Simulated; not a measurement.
All by the program, r2SCAN, independent particles, without spin-orbit coupling, without spin polarisation; meshes and broadenings differ.

Task: Order these by least direct gap, lowest first.
A. ZnO (P6_3mc), 11.9 Å³ an atom
B. SiO2 (P4_12_12), 14.4 Å³ an atom
C. TiO2 (I4_1/amd), 11.4 Å³ an atom
D. BaTiO3 (P4mm), 12.9 Å³ an atom

Result: A (1.23 eV), D (2.44 eV), C (2.86 eV), B (6.37 eV).

For reference: TiO2, least direct gap 2.86 eV, ε∞ = 6.14 along the first axis, strongest peak along the first axis at 4.58 eV; BaTiO3, least direct gap 2.44 eV, ε∞ = 5.94 along the first axis, strongest peak along the first axis at 4.53 eV; SiO2, least direct gap 6.37 eV, ε∞ = 2.22 along the first axis, strongest peak along the first axis at 11.35 eV; ZnO, least direct gap 1.23 eV, ε∞ = 4.37 along the first axis, strongest peak along the first axis at 10.97 eV.

Wall times in the study that this comes from, which may hold more runs than are used here, on shared hosts:

| run | level | formula | atoms | k-mesh | cutoff | dense mesh | hardware | wall time |
| --- | --- | --- | --- | --- | --- | --- | --- | --- |
| SCF and bands | PBE | TiO2 | 6 | 8×8×8 | 420 eV | – | 4 threads of Arm Neoverse V1 | 4.2 s |
| SCF and optical response | r2SCAN | TiO2 | 6 | 8×8×8 | 500 eV | 10×10×10 | 4 threads of AMD EPYC 7R43 (Zen 3) | 2.1 min |
| SCF and bands | PBE | BaTiO3 | 5 | 6×6×6 | 420 eV | – | 4 threads of Intel Xeon Platinum 8559C (Emerald Rapids) | 2.2 s |
| SCF and optical response | r2SCAN | BaTiO3 | 5 | 6×6×6 | 500 eV | 6×6×6 | 4 threads of Intel Xeon Platinum 8559C (Emerald Rapids) | 26 s |
| SCF and bands | PBE | SiO2 | 12 | 5×5×4 | 420 eV | – | 4 threads of AMD EPYC 9R14 (Zen 4) | 6.3 s |
| SCF and optical response | r2SCAN | SiO2 | 12 | 5×5×4 | 500 eV | 4×4×4 | 4 threads of AMD EPYC 9R14 (Zen 4) | 49 s |
| SCF and bands | PBE | ZnO | 4 | 8×8×5 | 420 eV | – | 4 threads of Arm Neoverse V2 | 2.5 s |
| SCF and optical response | r2SCAN | ZnO | 4 | 8×8×5 | 500 eV | 12×12×6 | 4 threads of Arm Neoverse V2 | 39 s |
